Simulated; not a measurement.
# GdFe2Si2: parallel and opposed starts, part 2 of 2

Does GdFe2Si2 prefer parallel or opposed moments?

Plane-wave spin-polarised DFT; first run at PBEsol with U = 6 eV on Gd f; each input names its own settings.

So far. Step 2 (Order 1, typed as ferro +++): The run ends ferrimagnetic, with moments up to 7.08 μB; some typed moments turned over. Step 3 (Run 2 (ferri ++−)): The run ends ferrimagnetic, with moments up to 7.08 μB; some typed moments turned over.

In doubt: couplings from runs with rigid moments are approximate, which bears on exchange couplings and what follows from them.

## (5) Run 4 (antiferro q=(0,1/2,0) +−−++−)

Level of this step: PBEsol with U = 6 eV on Gd f; plane-wave spin-polarised DFT, collinear, default PAW files, self-consistent single point.

The cell is doubled to 10 atoms to hold this order.

Contents of input.yaml:

```yaml
crystal:
  lattice:
    - [-1.9504315597, 1.9504315597, 4.949544915]
    - [3.9008631194, -3.9008631194, 9.89908983]
    - [1.9504315597, 1.9504315597, -4.949544915]
  atoms:
    - { symbol: Gd, position: [0.0, 0.0, 0.0], spin: 7.0 }
    - { symbol: Gd, position: [0.0, 0.5, 0.0], spin: -7.0 }
    - { symbol: Fe, position: [0.25, 0.375, 0.5], spin: -2.8 }
    - { symbol: Fe, position: [0.25, 0.875, 0.5], spin: 2.8 }
    - { symbol: Fe, position: [0.75, 0.125, 0.5], spin: 2.8 }
    - { symbol: Fe, position: [0.75, 0.625, 0.5], spin: -2.8 }
    - { symbol: Si, position: [0.36974007, 0.184870035, 0.0] }
    - { symbol: Si, position: [0.36974007, 0.684870035, 0.0] }
    - { symbol: Si, position: [0.63025993, 0.315129965, 0.0] }
    - { symbol: Si, position: [0.63025993, 0.815129965, 0.0] }
magnetization:
  spin_polarized: true
kpoints:
  mp_grid: { grid: [12, 6, 12] }
hamiltonian:
  xc: pbesol
  hubbard:
    sites: [{ species: Gd, l: f, u_eff: 6.0 }]
    projectors: ortho-atomic
scf:
  occupations: { method: fermi_dirac, width: 0.1 }
checkpoint:
  write: ground.run
  compress: false
  write_wavefunctions: false
  write_every: 100000
```

On the command line:

```console
$ dft run input.yaml --threads 8 --pin off --max-ram 15360MiB --backend cpu --events-out ev --progress --plain --runs-dir out
```

Numbers of over 12 decimals in the logs are rounded to 6 here.

Output:

```text
basis.fft_grid_basis auto: the FFT boxes are laid along the combinations [[1, 0, 1], [0, 1, 2], [0, 0, 1]] of the cell's own vectors, 3.901, 7.802 and 5.666 Å long. The dense box has 27×54×40 points. Along the cell's own vectors, as sized, it would have 40×80×40, 2.19 times as many. Of the 4 symmetry operations that the crystal satisfies within crystal.symmetry.tolerance (time reversal apart; of a slab, those that ke [...]
Engine: dft, x86_64-unknown-linux-gnu
Pseudopotentials: kind: paw
[...]
SCF iter  28: F=—  HF=-38744.284842 eV  |F-HF|=—  |Δ(HF+E_count)|=   3.86e-5  Δρ=1.88e-4 (↑1.35e-4 ↓1.88e-4)  dr2=1.60e-4  dr2_m=1.46e-5  M=0.056 μB ∫|m|=15.482 μB  β_m=0.81  ethr=2.58e-9  ⟨swp⟩=3.2  Hψ=89318  notcnv=0  defer=4288
SCF iter  29: F=—  HF=-38744.284826 eV  |F-HF|=—  |Δ(HF+E_count)|=   1.57e-5  Δρ=1.15e-4 (↑5.00e-5 ↓1.15e-4)  dr2=2.23e-5  dr2_m=7.55e-6  M=0.048 μB ∫|m|=15.572 μB  β_m=0.91  ethr=2.58e-9  ⟨swp⟩=3.0  Hψ=87759  notcnv=0  defer=4417
Error: SIGTERM received: cancelled by the caller after 29 completed SCF iterations
```

The job ended after 6.8 min (8 threads of Intel Xeon at 2.70GHz, shared host; peak memory 4.8 GiB).

The run was cut off at its time limit.

The program's message: “Error: SIGTERM received: cancelled by the caller after 29 completed SCF iterations”

## (6) Order 5, typed as antiferro q=(1/2,1/2,1/2) +−+−−+

The cell is doubled to 10 atoms to hold this order.

input.yaml, the sections that differ from step 5:

```yaml
crystal:
  lattice:
    - [-3.9008631194, 3.9008631194, 9.89908983]
    - [0.0, 0.0, 9.89908983]
    - [0.0, 3.9008631194, 0.0]
  atoms:
    - { symbol: Gd, position: [0.0, 0.0, 0.0], spin: 7.0 }
    - { symbol: Gd, position: [0.5, 0.0, 0.0], spin: -7.0 }
    - { symbol: Fe, position: [0.5, 0.75, 0.5], spin: 2.8 }
    - { symbol: Fe, position: [0.0, 0.75, 0.5], spin: -2.8 }
    - { symbol: Fe, position: [0.0, 0.25, 0.5], spin: -2.8 }
    - { symbol: Fe, position: [0.5, 0.25, 0.5], spin: 2.8 }
    - { symbol: Si, position: [0.0, 0.36974007, 0.0] }
    - { symbol: Si, position: [0.5, 0.36974007, 0.0] }
    - { symbol: Si, position: [0.0, 0.63025993, 0.0] }
    - { symbol: Si, position: [0.5, 0.63025993, 0.0] }
kpoints:
  mp_grid: { grid: [6, 12, 12] }
# magnetization, hamiltonian, scf, checkpoint: as in step 5
```

Output:

```text
Engine: dft, x86_64-unknown-linux-gnu
Pseudopotentials: kind: paw
Pseudopotential: Gd, paw, valence charge 18, recommended cutoff 420 eV (normal), Gd.paw
Pseudopotential: Fe, paw, valence charge 16, recommended cutoff 420 eV (normal), Fe.paw
Pseudopotential: Si, paw, valence charge 4, recommended cutoff 420 eV (normal), Si.paw
Functional definition: PBEsol
  exchange = pbesol_x
  correlation = pbesol_c
[...]
k-point 1 ↑: bands = [... 54 lower, 14.3240, 14.3763, 14.5800, 14.6480, 14.6959, 15.4959, 15.5273, 15.5688, ... 23 higher]
  k-point 2 ↑: bands = [... 54 lower, 14.1831, 14.2725, 14.3658, 14.3678, 14.5175, 15.5374, 15.6485, 15.6692, ... 23 higher]
  k-point 171 ↓: bands = [... 54 lower, 14.0086, 14.0151, 14.0153, 14.2898, 14.2947, 14.3129, 14.3347, 15.7704, ... 23 higher]
End of that report.
Error: SIGTERM received: cancelled by the caller after 24 completed SCF iterations
[key lines of the parts left out:]
Magnetization: 0.0017 μB (58.0009 up, 57.9991 down)
Free energy (F): -38744.280178 eV
Fermi energy:    14.509263 eV
```

It took 6.8 min on 8 threads; peak memory 5 GiB.

The run was cut off at its time limit.

The program's message: “Error: SIGTERM received: cancelled by the caller after 24 completed SCF iterations”

## (7) Energies of the orders

Lowest of the starts tried; no proof of the ground state; «order kept» is no where a typed moment turned over or fell under 0.15 μB. Ranking, by row:

| typed order | final state | order kept | energy over the lowest (meV an atom) | energy (meV a magnetic atom) | largest moment (μB) | net moment (μB a cell) | atoms |
| --- | --- | --- | --- | --- | --- | --- | --- |
| ferri ++- | ferrimagnetic | no | 0 | 0 | 7.083 | 6.166 | 5 |
| ferro +++ | ferrimagnetic | no | 0 | 0 | 7.083 | 6.166 | 5 |

## (8) Summary of results

* lowest state found: ferrimagnetic (typed ferri ++−)
* largest site moment in that state: 7.08 μB
* net moment a cell in that state: 6.17 μB

**Reading.** Of the runs that finished, the ferrimagnetic state from the start «ferri ++−» lies lowest, with moments up to 7.08 μB. A coupling run on the lowest state with moments reads a negative rotation (-0.18 meV a cell at q = (0.14, 0.14, -0.14) of its cell, a point of a coarse mesh), so another order, collinear or not, may lie lower; for orders in the ranking the self-consistent energies outweigh this reading. Not in the ranking, since the run did not finish: «antiferro q=(0,1/2,0) +−+−−+», «antiferro q=(0,1/2,0) +−−++−» and «antiferro q=(1/2,1/2,1/2) +−+−−+».

Caveats: Only free energies at a smearing of 0.1 eV are compared; with states at the Fermi level the differences shift at zero width. Only 1 distinct collinear end states were compared; further patterns, canted and longer-period orders are not in the ranking. The cell is a computed entry of a database, at its computed volume; whether it is the phase that this substance takes at low temperature was not checked, so the results belong to this structure alone. The 4f shell is half filled, so it carries no orbital moment to first order.

[Logs and program files are shortened in this print: banners, set-up blocks, solver, clock and traceback lines can be left out without a mark of their own.]

[Logs are printed without paths, hosts, clocks, repeated set-up lines and the standing remarks that a program may print on its own settings, such as how far it seeks lower states.]

[Hosts, paths, dates, database ids (printed as entryN), source tags and the programs' standing remarks are cut or masked in the printed files.]

[Where a cell is said to come from a database of computed structures, the database is the Materials Project.]
